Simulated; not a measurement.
# Which way do the moments of EuZn2Sb2 point?

Spin–orbit coupling ties the moments of EuZn2Sb2 to the lattice. Along which direction, and how strongly?

Method: LDA with U = 6 eV on Eu f; plane-wave spin-polarised DFT, collinear, default PAW files, self-consistent single point.

### 1. Set-up

The structure is trigonal, space group P-3m1 (No. 164). Conventional cell: a = 4.511 Å, b = 4.511 Å, c = 7.523 Å, α = 90.00°, β = 90.00°, γ = 120.00°. Nearest to Eu lie 6 Sb at 3.29 Å. Nearest to Zn lie 4 Sb at 2.70 to 2.79 Å. Nearest to Sb lie 4 Zn at 2.70 to 2.79 Å and 3 Eu at 3.29 Å. Farther neighbours are not listed.

### 2. Self-consistent state

The anisotropy is taken about the ferromagnetic state from the start «ferro +», the lowest with moments of 2 typed orders that finished; other orders were not tried. Wavevectors q are in fractions of the reciprocal vectors of the smallest cell of the crystal, not of the conventional one.

input.yaml

```yaml
crystal:
  lattice:
    - [4.5108652591, 0.0, 0.0]
    - [-2.2554326296, 3.9065239075, 0.0]
    - [0.0, 0.0, 7.52254615]
  atoms:
    - { symbol: Eu, position: [0.0, 0.0, 0.0], spin: 7.0 }
    - { symbol: Zn, position: [0.66666667, 0.33333333, 0.36150299] }
    - { symbol: Zn, position: [0.33333333, 0.66666667, 0.63849701] }
    - { symbol: Sb, position: [0.66666667, 0.33333333, 0.73257433] }
    - { symbol: Sb, position: [0.33333333, 0.66666667, 0.26742567] }
magnetization:
  spin_polarized: true
kpoints:
  mp_grid: { grid: [10, 10, 6] }
hamiltonian:
  xc: lda
  hubbard: { sites: [{ species: Eu, l: f, u_eff: 6.0 }] }
scf:
  occupations: { method: fermi_dirac, width: 0.05 }
  lower_state_search: "off"
checkpoint:
  write: ground.run
  compress: false
  write_wavefunctions: false
  write_every: 100000
```

Command:

```
> dft run input.yaml --threads 4 --pin off --max-ram 8192MiB --backend cpu --events-out ev --progress --plain --runs-dir out
```

Numbers of over 12 decimals in the logs are rounded to 6 here.

Output:

```text
Eu: projections on atomic orbitals take those of the free atom [Kr 4d10] 4f7 5s2 5p6 5d0 6s2, of charge +0.00 (hamiltonian.pseudopotentials.projection_atoms); the dataset's partial waves leave at most 1.0e-3 of an orbital's norm unspanned inside its sphere
Zn: projections on atomic orbitals take those of the free atom [Ar] 3d10 4s2, of charge +0.00 (hamiltonian.pseudopotentials.projection_atoms); the dataset's partial waves leave at most 6.8e-7 of an orbital's norm unspanned inside its sphere
Sb: projections on atomic orbitals take those of the free atom [Kr] 4d10 5s2 5p3, of charge +0.00 (hamiltonian.pseudopotentials.projection_atoms); the dataset's partial waves leave at most 3.6e-6 of an orbital's norm unspanned inside its sphere
Engine: dft, aarch64-unknown-linux-gnu
Pseudopotentials: kind: paw
Pseudopotential: Eu, paw, valence charge 17, recommended cutoff 420 eV (normal), Eu.paw
Pseudopotential: Zn, paw, valence charge 12, recommended cutoff 420 eV (normal), Zn.paw
Pseudopotential: Sb, paw, valence charge 15, recommended cutoff 420 eV (normal), Sb.paw
Functional definition: SPW92
  exchange = slater_x
  correlation = pw_c
Crystal: 5 atoms, lattice volume = 132.561 Å³
Basis set: ecut = 420 eV, 2575 PW (Γ)
Bands: 47, of which v1, the nominal top of the filled ones, is band 36 counted from 1 (35 counted from 0)
Symmetry: 12 space group operations
Space group: P-3m1 (ITA 164), of the structure as read, at distance tolerance 5.1e-5 Å
Magnetic group: BNS 164.85 (UNI 1315), of the structure as read, at distance tolerance 5.1e-5 Å
k-points: 72 of 600
Non-local potential: Eu, projectors of the file, l = 0: 3, l = 1: 2, l = 2: 2, l = 3: 3
Non-local potential: Zn, projectors of the file, l = 0: 2, l = 1: 2, l = 2: 3, l = 3: 1
Non-local potential: Sb, projectors of the file, l = 0: 2, l = 1: 2, l = 2: 2, l = 3: 2
PAW form: soft (Blöchl's): semilocal exchange-correlation on the pseudo side does not see the compensation charge
PAW frozen core: Eu, regenerated for the run's functional, and the local potential with it (the file was generated under x = pbe(κ = 0.804, μ = 0.219515), c = pbe(β = 0.066725))
PAW frozen core: Zn, regenerated for the run's functional, and the local potential with it (the file was generated under x = pbe(κ = 0.804, μ = 0.219515), c = pbe(β = 0.066725))
PAW frozen core: Sb, regenerated for the run's functional, and the local potential with it (the file was generated under x = pbe(κ = 0.804, μ = 0.219515), c = pbe(β = 0.066725))
PAW one-centre angular grid: Eu, 590 points (default); XC on 64 Gauss nodes
PAW one-centre angular grid: Zn, 590 points (default); XC on 64 Gauss nodes
PAW one-centre angular grid: Sb, 590 points (default); XC on 64 Gauss nodes
Initial density: superposition of atomic densities (chi_scale 0.1, normalization cell)
Starting moments: Σ|m| = 7 μB on 1 of 5 sites
Initial wavefunctions: pseudopotential atomic-orbital guess
Functional: x = slater, c = lda
SCF iter   1: F=—  HF=-27731.287787 eV  |F-HF|=—  |Δ(HF+E_count)|=         —  Δρ=1.81e-1 (↑1.81e-1 ↓1.35e-1)  dr2=6.90e0  dr2_m=2.98e1  M=7.054 μB ∫|m|=7.584 μB  β_m=1.00  ethr=3.10e-3  ⟨swp⟩=7.0  Hψ=29461  notcnv=0
preconditioner: auto → Kerker (q_TF=auto, 2.459 Å⁻¹)  [metal: Δε(μ)=0.036 eV  Ē_g=9.956 eV  σ=0.050 eV  W_gap=0.18  n_scr=34 (ndim 8)  ℏωp=22.6 eV  f_vac=0.016  D(μ)=0.60/eV (n_scr^D=2)]
spin=Collinear: Kerker preconditioning applied to the charge; magnetization (m = ρ↑ − ρ↓) channel mixes plain (no charge-response kernel on spin).
SCF iter   2: F=—  HF=-27723.323127 eV  |F-HF|=—  |Δ(HF+E_count)|=    7.96e0  Δρ=3.39e-2 (↑3.39e-2 ↓1.55e-2)  dr2=2.50e0  dr2_m=5.72e-1  M=7.001 μB ∫|m|=7.352 μB  β_m=1.00  ethr=3.10e-3  ⟨swp⟩=3.0  Hψ=17245  notcnv=0  defer=644
[...]
SCF iter   7: F=—  HF=-27731.661708 eV  |F-HF|=—  |Δ(HF+E_count)|=   2.66e-1  Δρ=3.52e-3 (↑3.52e-3 ↓6.61e-4)  dr2=1.52e-2  dr2_m=3.81e-3  M=6.995 μB ∫|m|=7.178 μB  β_m=0.30  ethr=2.66e-5  ⟨swp⟩=3.0  Hψ=13748  notcnv=0  defer=544
SCF iter   8: F=—  HF=-27731.756244 eV  |F-HF|=—  |Δ(HF+E_count)|=   9.45e-2  Δρ=1.04e-3 (↑1.04e-3 ↓7.73e-4)  dr2=1.80e-3  dr2_m=5.14e-4  M=6.996 μB ∫|m|=7.183 μB  β_m=1.00  ethr=2.14e-5  ⟨swp⟩=2.3  Hψ=11231  notcnv=0  defer=544
SCF iter   9: F=—  HF=-27731.811286 eV  |F-HF|=—  |Δ(HF+E_count)|=   5.50e-2  Δρ=4.35e-4 (↑4.19e-4 ↓4.35e-4)  dr2=4.89e-4  dr2_m=6.71e-5  M=6.997 μB ∫|m|=7.182 μB  β_m=1.00  ethr=2.53e-6  ⟨swp⟩=2.0  Hψ=12430  notcnv=0  defer=544
SCF iter  10: F=—  HF=-27731.836610 eV  |F-HF|=—  |Δ(HF+E_count)|=   2.53e-2  Δρ=3.59e-4 (↑3.59e-4 ↓2.08e-4)  dr2=2.85e-4  dr2_m=4.53e-5  M=6.997 μB ∫|m|=7.182 μB  β_m=0.30  ethr=6.89e-7  ⟨swp⟩=2.2  Hψ=11545  notcnv=0  defer=544
SCF iter  11: F=—  HF=-27731.848068 eV  |F-HF|=—  |Δ(HF+E_count)|=   1.15e-2  Δρ=2.05e-4 (↑2.05e-4 ↓1.30e-4)  dr2=3.79e-5  dr2_m=2.19e-5  M=6.997 μB ∫|m|=7.181 μB  β_m=0.30  ethr=4.01e-7  ⟨swp⟩=2.0  Hψ=11345  notcnv=0  defer=544
Mixer restart at iter 11: flushing history
spin-set hold released at iteration 11 (settled: charge residual and site-moment steps within their bounds): the magnetisation degrees of freedom join the quasi-Newton model from the next iteration; the mixer history was flushed
SCF iter  12: F=—  HF=-27731.854060 eV  |F-HF|=—  |Δ(HF+E_count)|=   5.99e-3  Δρ=1.49e-4 (↑1.11e-4 ↓1.49e-4)  dr2=1.79e-5  dr2_m=1.52e-5  M=6.997 μB ∫|m|=7.181 μB  β_m=0.65  ethr=5.34e-8  ⟨swp⟩=2.6  Hψ=12395  notcnv=0  defer=544
SCF iter  13: F=—  HF=-27731.860321 eV  |F-HF|=—  |Δ(HF+E_count)|=   6.26e-3  Δρ=4.96e-4 (↑4.96e-4 ↓6.75e-5)  dr2=1.99e-4  dr2_m=9.40e-5  M=6.997 μB ∫|m|=7.179 μB  β_m=0.52  ethr=2.52e-8  ⟨swp⟩=3.0  Hψ=16835  notcnv=0  defer=544
SCF iter  14: F=—  HF=-27731.860204 eV  |F-HF|=—  |Δ(HF+E_count)|=   1.17e-4  Δρ=1.06e-4 (↑1.06e-4 ↓6.66e-5)  dr2=3.87e-6  dr2_m=8.58e-6  M=6.997 μB ∫|m|=7.180 μB  β_m=0.76  ethr=2.52e-8  ⟨swp⟩=2.5  Hψ=12095  notcnv=0  defer=541
SCF iter  15: F=—  HF=-27731.860208 eV  |F-HF|=—  |Δ(HF+E_count)|=   4.03e-6  Δρ=3.20e-5 (↑3.20e-5 ↓1.43e-5)  dr2=1.32e-6  dr2_m=5.24e-7  M=6.997 μB ∫|m|=7.180 μB  β_m=0.88  ethr=5.46e-9  ⟨swp⟩=2.0  Hψ=9979  notcnv=0  defer=541
SCF iter  16: F=—  HF=-27731.860208 eV  |F-HF|=—  |Δ(HF+E_count)|=   8.91e-9  Δρ=7.54e-6 (↑7.54e-6 ↓7.41e-6)  dr2=3.77e-7  dr2_m=1.33e-9  M=6.997 μB ∫|m|=7.180 μB  β_m=0.85  ethr=1.86e-9  ⟨swp⟩=2.0  Hψ=9930  notcnv=0  defer=541
SCF iter  17: F=—  HF=-27731.860208 eV  |F-HF|=—  |Δ(HF+E_count)|=   2.35e-8  Δρ=4.46e-6 (↑4.46e-6 ↓4.29e-6)  dr2=1.88e-7  dr2_m=8.31e-10  M=6.997 μB ∫|m|=7.180 μB  β_m=0.81  ethr=5.31e-10  ⟨swp⟩=2.0  Hψ=8473  notcnv=0  defer=541
SCF iter  18: F=-27731.860208 eV  HF=-27731.860208 eV  |F-HF|=2.49e-8  |Δ(HF+E_count)|=   3.94e-8  Δρ=1.29e-6 (↑1.27e-6 ↓1.29e-6)  dr2=4.61e-8  dr2_m=2.62e-11  M=6.997 μB ∫|m|=7.180 μB  ethr=1.41e-10  ⟨swp⟩=14.2  Hψ=27758  notcnv=0
SCF 1 converged in 18 iterations: F = -27731.860208 eV  dr2 = 4.61e-8
[...]
SCF converged after 18 iterations
Magnetization: 6.9968 μB (38.9984 up, 32.0016 down)
Absolute magnetization: 7.1816 μB (∫|ρ↑−ρ↓|, with the PAW one-centre terms)
Spin contamination: 0.0234 ħ² per cell (⟨S²⟩ above its minimum at these occupations)
Per-site moments (μB) at R_I (Å): [(6.927661, 1.357474), (-0.00790862, 1.113252), (-0.00790862, 1.113252), (-0.020359, 1.113252), (-0.020359, 1.113252)]
Free energy (F): -27731.860208 eV
Harris-Foulkes:  -27731.860208 eV  (|F-HF|=2.49e-8)
Internal energy: -27731.857317 eV  (E = F + TS)
E sigma→0 (E₀):  -27731.858762 eV
Entropy (-TS):   -0.002891 eV (-0.578 meV/atom)
Fermi energy:    9.314358 eV
--- Per-component energies (eV) ---
  E_band       = -333.170581
  E_kinetic    = 1031.430437
  E_local      = -8887.421953  (includes V_loc(G=0)·N_el)
  E_nonlocal   = 2453.567159
  E_hartree    = 3808.096212
  E_xc         = -721.364372
  E_vxc        = -502.903521  (∫ρ·V_xc dr)
  E_hubbard    = 0.095036  (on-site DFT+U / exact-exchange correction)
  E_vhub       = -20.777680  (the Hubbard potential's part of the band-sum identity)
  E_paw        = -18560.433923  (= ΣΔE_a)
  E_vpaw       = -2023.254589  (= ΣTr[D̂ρ^β])
  E_aug_tail   = -0.000719  (compensation charges beyond the density's cutoff)
  E_ewald      = -6861.192012
  E_core_change = 5.366818  (= ΣΔE_core)
  E_smearing   = -0.002891  (= −TS)
  E_closure    = -0.000000  (closes the sum)
  Σ components = -27731.860208   (vs F -27731.860208, Δ=0.00e0)
Occupation matrices written to <dir>
```

Elapsed: 28 s, on 4 threads of Arm Neoverse V2, shared host; peak memory 1.1 GiB; 1.7 min of CPU time.

Reading the cycles: dr2 is the Hartree energy of the density residual (eV), the measure of convergence; HF is the Harris–Foulkes estimate of the energy, which meets the free energy F at convergence.

Site moment by atom:

```csv
atom,site moment (μB)
Eu1,6.93
Zn2,-0.01
Zn3,-0.01
Sb4,-0.02
Sb5,-0.02
```

### 3. Anisotropy on a 10×10×6 mesh

Without spin–orbit coupling the computed energy does not depend on the moments' direction. This run adds it in second variation and turns the moments along several directions.

input.yaml, the sections that differ from step 2:

```yaml
crystal:
  lattice:
    - [4.5108652591, 0.0, 0.0]
    - [-2.2554326296, 3.9065239075, 0.0]
    - [0.0, 0.0, 7.52254615]
  atoms:
    - { symbol: Eu, position: [0.0, 0.0, 0.0], spin: 6.9 }
    - { symbol: Zn, position: [0.66666667, 0.33333333, 0.36150299] }
    - { symbol: Zn, position: [0.33333333, 0.66666667, 0.63849701] }
    - { symbol: Sb, position: [0.66666667, 0.33333333, 0.73257433] }
    - { symbol: Sb, position: [0.33333333, 0.66666667, 0.26742567] }
output:
  eigenstates:
    nscf_kmesh: { grid: [10, 10, 6] }
    top_band: c108
    magnetocrystalline_anisotropy: {}
checkpoint:
  read: ground.run
# magnetization, kpoints, hamiltonian, scf: as in step 2
```

Output:

```text
Warning: checkpoint.read: spin seed differs: saved …, current …; the loaded state replaces the seed-built initial guess (but the starting_ns of a DFT+U solve that opens without the state's occupation matrices), so the run may converge into the producing seed's basin, or, where the symmetry group that follows from this deck's starting moments and starting_ns does not hold the saved magnetisation, lose that magnetisation at its first build. Where atoms have moved since the state was saved, this difference can also decide whether moments are moved with them. A self-consistent run of this deck without the state starts from its starting moments and, under a DFT+U term, its starting_ns
[...]
Crystal: 5 atoms, lattice volume = 132.561 Å³
Basis set: ecut = 420 eV, 2575 PW (Γ)
Bands: 47, of which v1, the nominal top of the filled ones, is band 36 counted from 1 (35 counted from 0)
[... 1 set-up line left out ...]
[...]
k-points: 72 of 600
[...]
Stability of the state it starts from, as read at its close in the collinear treatment: not read negative (Ritz values of 1 − χ₀K, real part plus size of imaginary part, from 0.90 to 0.94, by its mixing steps under the symmetry group of the SCF that read it); its run was given moments
Starting moments: Σ|m| = 6.9 μB on 1 of 5 sites; this step starts from the density that it was given
[...]
iter 1 solved again at ethr=6.12e-7 eV; its pass at ethr=3.10e-3 eV (dr2=4.34e-4 eV) is discarded
SCF iter   1: F=—  HF=-27731.860206 eV  |F-HF|=—  |Δ(HF+E_count)|=         —  Δρ=1.51e-6 (↑1.51e-6 ↓1.34e-6)  dr2=4.77e-8  dr2_m=1.63e-10  M=6.997 μB ∫|m|=7.180 μB  β_m=0.30  ethr=6.12e-7  ⟨swp⟩=3.2  Hψ=49169  notcnv=0
eigensolver tolerance schedule: the retry pair's looser diagonalisation over-reported the residual by 9115.81 of it (diagonalisation noise at an unbounded share of the residual, at the tolerance the schedule requests for it); recorded, not acted on — ethr = c·dr2/N_el stays at c = 1.0e-1
[...]
SCF iter   2: F=—  HF=-27731.860208 eV  |F-HF|=—  |Δ(HF+E_count)|=   1.66e-6  Δρ=1.12e-6 (↑1.11e-6 ↓1.12e-6)  dr2=3.65e-8  dr2_m=4.36e-11  M=6.997 μB ∫|m|=7.180 μB  β_m=0.65  ethr=6.71e-11  ⟨swp⟩=9.3  Hψ=30537  notcnv=0
SCF iter   3: F=-27731.860208 eV  HF=-27731.860208 eV  |F-HF|=8.85e-9  |Δ(HF+E_count)|=   1.55e-9  Δρ=1.04e-6 (↑1.04e-6 ↓7.61e-7)  dr2=1.50e-8  dr2_m=1.19e-10  M=6.997 μB ∫|m|=7.180 μB  ethr=5.14e-11  ⟨swp⟩=1.0  Hψ=14130  notcnv=0
SCF 1 converged in 3 iterations: F = -27731.860208 eV  dr2 = 1.50e-8
[...]
NSCF: frozen V_eff on 72 k-points
Magnetocrystalline anisotropy: 0 of 72 k-points coupled
Magnetocrystalline anisotropy: 44 of 72 k-points coupled
Magnetocrystalline anisotropy: 72 of 72 k-points coupled
WARN: output.eigenstates.magnetocrystalline_anisotropy: its error can be most of it. The directions' energies differ by 1.89e-4 eV, and taking the induced magnetisation to first order in the spin–orbit coupling leaves an estimated error of 2.61e-4 eV. Compare self-consistent runs with magnetization.spin_orbit
SCF converged after 3 iterations
Magnetization: 6.9968 μB (38.9984 up, 32.0016 down)
Absolute magnetization: 7.1816 μB (∫|ρ↑−ρ↓|, with the PAW one-centre terms)
[...]
Per-site moments (μB) at R_I (Å): [(6.927657, 1.357474), (-0.00790849, 1.113252), (-0.00790849, 1.113252), (-0.020359, 1.113252), (-0.020359, 1.113252)]
Free energy (F): -27731.860208 eV
[...]
Internal energy: -27731.857317 eV  (E = F + TS)
E sigma→0 (E₀):  -27731.858762 eV
Entropy (-TS):   -0.002891 eV (-0.578 meV/atom)
Fermi energy:    9.314359 eV
[...]
--- Band table (eV; the first three rows and the last of 144) ---
  k-point 0 ↑: bands = [... 32 lower, 7.0123, 7.0779, 7.8658, 7.8658, 8.9172, 9.5672, 9.5672, 9.7446, ... 7 higher]
  k-point 1 ↑: bands = [... 32 lower, 7.0127, 7.0779, 7.9445, 7.9445, 8.8032, 8.9791, 9.3656, 9.3656, ... 7 higher]
  k-point 2 ↑: bands = [... 32 lower, 7.0137, 7.0779, 7.8427, 8.1612, 8.1612, 8.9238, 8.9629, 8.9629, ... 7 higher]
  k-point 71 ↓: bands = [... 32 lower, 10.9114, 10.9403, 12.8267, 13.1388, 13.2887, 13.8320, 14.0797, 14.6657, ... 7 higher]
Occupation matrices written to <dir>
```

Wall time 81 s (4 threads); peak memory 1.8 GiB.

Numbers from this step:

| Quantity | Value |
| --- | --- |
| free energy | -27731.8602 eV |
| magnetization | 6.997 μB |
| symmetry operations | 12 |
| final state | ferromagnetic |
| electrons in the Hubbard shells | 6.989 electrons |
| kernel scale | 1.006 |
| Goldstone residual | 0.01103 |
| uniaxial constants K1, K2 | -0.1865, -0.002007 meV |
| K1, K2 by tetrahedra | -0.1823, -0.007502 meV |

Force theorem, second variation; meV a cell from the first direction. Anisotropy, by row:

```csv
x,y,z,energy (meV),energy tetrahedra (meV),beyond first order (meV),spread (meV),spread tetrahedra (meV),on atom Eu1 (meV),on atom Zn2 (meV),on atom Zn3 (meV),on atom Sb4 (meV),on atom Sb5 (meV)
0,0,1,0,0,0.2614,0,0,0,0,0,0,0
1,0,0,-0.1885,-0.1918,0.1895,0.4005,0.5051,-0.1373,-0.004976,-0.004976,0.006148,0.006148
0.866,0.5,0,-0.1886,-0.1879,0.1895,0.3915,0.5115,-0.1374,-0.004976,-0.004976,0.006147,0.006147
0.7071,0,0.7071,-0.09377,-0.09329,0.153,0.2175,0.2526,-0.06621,-0.002422,-0.002422,0.003416,0.003416
0.6124,0.3535,0.7071,-0.09596,-0.09638,0.1492,0.2042,0.2489,-0.06816,-0.002445,-0.002445,0.003056,0.003056
```

Energies count from the first direction. The columns «spread» are the scatter between sub-meshes. A cell here is the cell of the run, with 5 atoms. «Beyond first order» is the run's estimate of what its approximation leaves out. The last columns give the parts found on single atoms, which need not add up to the whole.

The directions spread over 0.189 meV a cell, the easiest of those tried, (0.87, 0.50, 0.00), lying 90° from the conventional c axis. The largest of the run's measures of uncertainty (scatter between sub-meshes where computed, gap between the sums, terms beyond first order) is 0.511 meV.

### 4. Anisotropy on a 6×6×4 mesh

Differences of this size are sensitive to the sampling, so the pass is repeated on another mesh.

input.yaml, as its differences from that of step 3:

```diff
@@ -23,3 +23,3 @@
   eigenstates:
-    nscf_kmesh: { grid: [10, 10, 6] }
+    nscf_kmesh: { grid: [6, 6, 4] }
     top_band: c108
```

Output:

```text
[...]
Crystal: 5 atoms, lattice volume = 132.561 Å³
Basis set: ecut = 420 eV, 2575 PW (Γ)
Bands: 47, of which v1, the nominal top of the filled ones, is band 36 counted from 1 (35 counted from 0)
[... 1 set-up line left out ...]
[...]
k-points: 72 of 600
[...]
SCF iter   3: F=-27731.860208 eV  HF=-27731.860208 eV  |F-HF|=8.85e-9  |Δ(HF+E_count)|=   1.55e-9  Δρ=1.04e-6 (↑1.04e-6 ↓7.61e-7)  dr2=1.50e-8  dr2_m=1.19e-10  M=6.997 μB ∫|m|=7.180 μB  ethr=5.14e-11  ⟨swp⟩=1.0  Hψ=14130  notcnv=0
SCF 1 converged in 3 iterations: F = -27731.860208 eV  dr2 = 1.50e-8
[...]
Magnetocrystalline anisotropy: 0 of 24 k-points coupled
Magnetocrystalline anisotropy: 24 of 24 k-points coupled
[...]
SCF converged after 3 iterations
Magnetization: 6.9968 μB (38.9984 up, 32.0016 down)
Absolute magnetization: 7.1816 μB (∫|ρ↑−ρ↓|, with the PAW one-centre terms)
[...]
Per-site moments (μB) at R_I (Å): [(6.927657, 1.357474), (-0.00790849, 1.113252), (-0.00790849, 1.113252), (-0.020359, 1.113252), (-0.020359, 1.113252)]
Free energy (F): -27731.860208 eV
[...]
Internal energy: -27731.857317 eV  (E = F + TS)
E sigma→0 (E₀):  -27731.858762 eV
Entropy (-TS):   -0.002891 eV (-0.578 meV/atom)
Fermi energy:    9.314359 eV
[...]
--- Band table (eV; the first three rows and the last of 144) ---
  k-point 0 ↑: bands = [... 32 lower, 7.0123, 7.0779, 7.8658, 7.8658, 8.9172, 9.5672, 9.5672, 9.7446, ... 7 higher]
  k-point 1 ↑: bands = [... 32 lower, 7.0127, 7.0779, 7.9445, 7.9445, 8.8032, 8.9791, 9.3656, 9.3656, ... 7 higher]
  k-point 2 ↑: bands = [... 32 lower, 7.0137, 7.0779, 7.8427, 8.1612, 8.1612, 8.9238, 8.9629, 8.9629, ... 7 higher]
  k-point 71 ↓: bands = [... 32 lower, 10.9114, 10.9403, 12.8267, 13.1388, 13.2887, 13.8320, 14.0797, 14.6657, ... 7 higher]
Occupation matrices written to <dir>
```

The job ended after 41 s (4 threads; peak memory 1.1 GiB).

Read from the output:

```yaml
free_energy: -27731.8602 eV
magnetization: 6.997 μB
symmetry_operations: 12
final_state: ferromagnetic
electrons_in_the_hubbard_shells: 6.989 electrons
kernel_scale: 1.006
goldstone_residual: 0.01105
uniaxial_constants_k1_k2: -0.4965, -0.003416 meV
k1_k2_by_tetrahedra: -0.3687, 0.03714 meV
```

Force theorem, second variation; meV a cell from the first direction. Anisotropy, by row:

```csv
x,y,z,energy (meV),energy tetrahedra (meV),beyond first order (meV),on atom Eu1 (meV),on atom Zn2 (meV),on atom Zn3 (meV),on atom Sb4 (meV),on atom Sb5 (meV)
0,0,1,0,0,0.2721,0,0,0,0,0
1,0,0,-0.4999,-0.3316,0.1952,-0.2693,-0.003853,-0.003853,0.01537,0.01537
0.866,0.5,0,-0.5,-0.3316,0.1952,-0.2694,-0.003853,-0.003853,0.01534,0.01534
0.7071,0,0.7071,-0.2491,-0.1751,0.1553,-0.1319,-0.001815,-0.001815,0.009962,0.009962
0.6124,0.3535,0.7071,-0.2512,-0.1779,0.1539,-0.1338,-0.001832,-0.001832,0.009271,0.009271
```

The directions spread over 0.500 meV a cell, the easiest of those tried, (0.87, 0.50, 0.00), lying 90° from the conventional c axis. The largest of the run's measures of uncertainty (scatter between sub-meshes where computed, gap between the sums, terms beyond first order) is 0.272 meV.

### 5. Convergence

```csv
mesh,range of energies (meV a cell),"easiest, from c (°)",time
6×6×4,0.500,90,41 s
10×10×6,0.189,90,81 s
```

### 6. Summary of results

```
spread of the directions' energies : 0.189 meV a cell
largest measure of uncertainty     : 0.511 meV
```

In words: The easy direction is not determined: the directions spread over 0.189 meV a cell, while its error estimate, its scatter between sub-meshes or the gap between its two sums reaches 0.511 meV. Between the last two meshes the direction of the smeared sum stays and the size goes from 0.500 to 0.189 meV, so the size is not converged.

**Limits.** The dipole–dipole energy is not included. The cell is a computed entry of a database, at its computed volume; whether it is the phase that this substance takes at low temperature was not checked, so the results belong to this structure alone. The program's own search for lower states was off in the run that this rests on. The 4f shell is half filled, so it carries no orbital moment to first order.

[Logs and program files are shortened in this print: banners, set-up blocks, solver, clock and traceback lines can be left out without a mark of their own.]

[Logs are printed without paths, hosts, clocks, repeated set-up lines and the standing remarks that a program may print on its own settings, such as how far it seeks lower states.]

[Hosts, paths, dates, database ids (printed as entryN), source tags and the programs' standing remarks are cut or masked in the printed files.]

[Where a cell is said to come from a database of computed structures, the database is the Materials Project.]
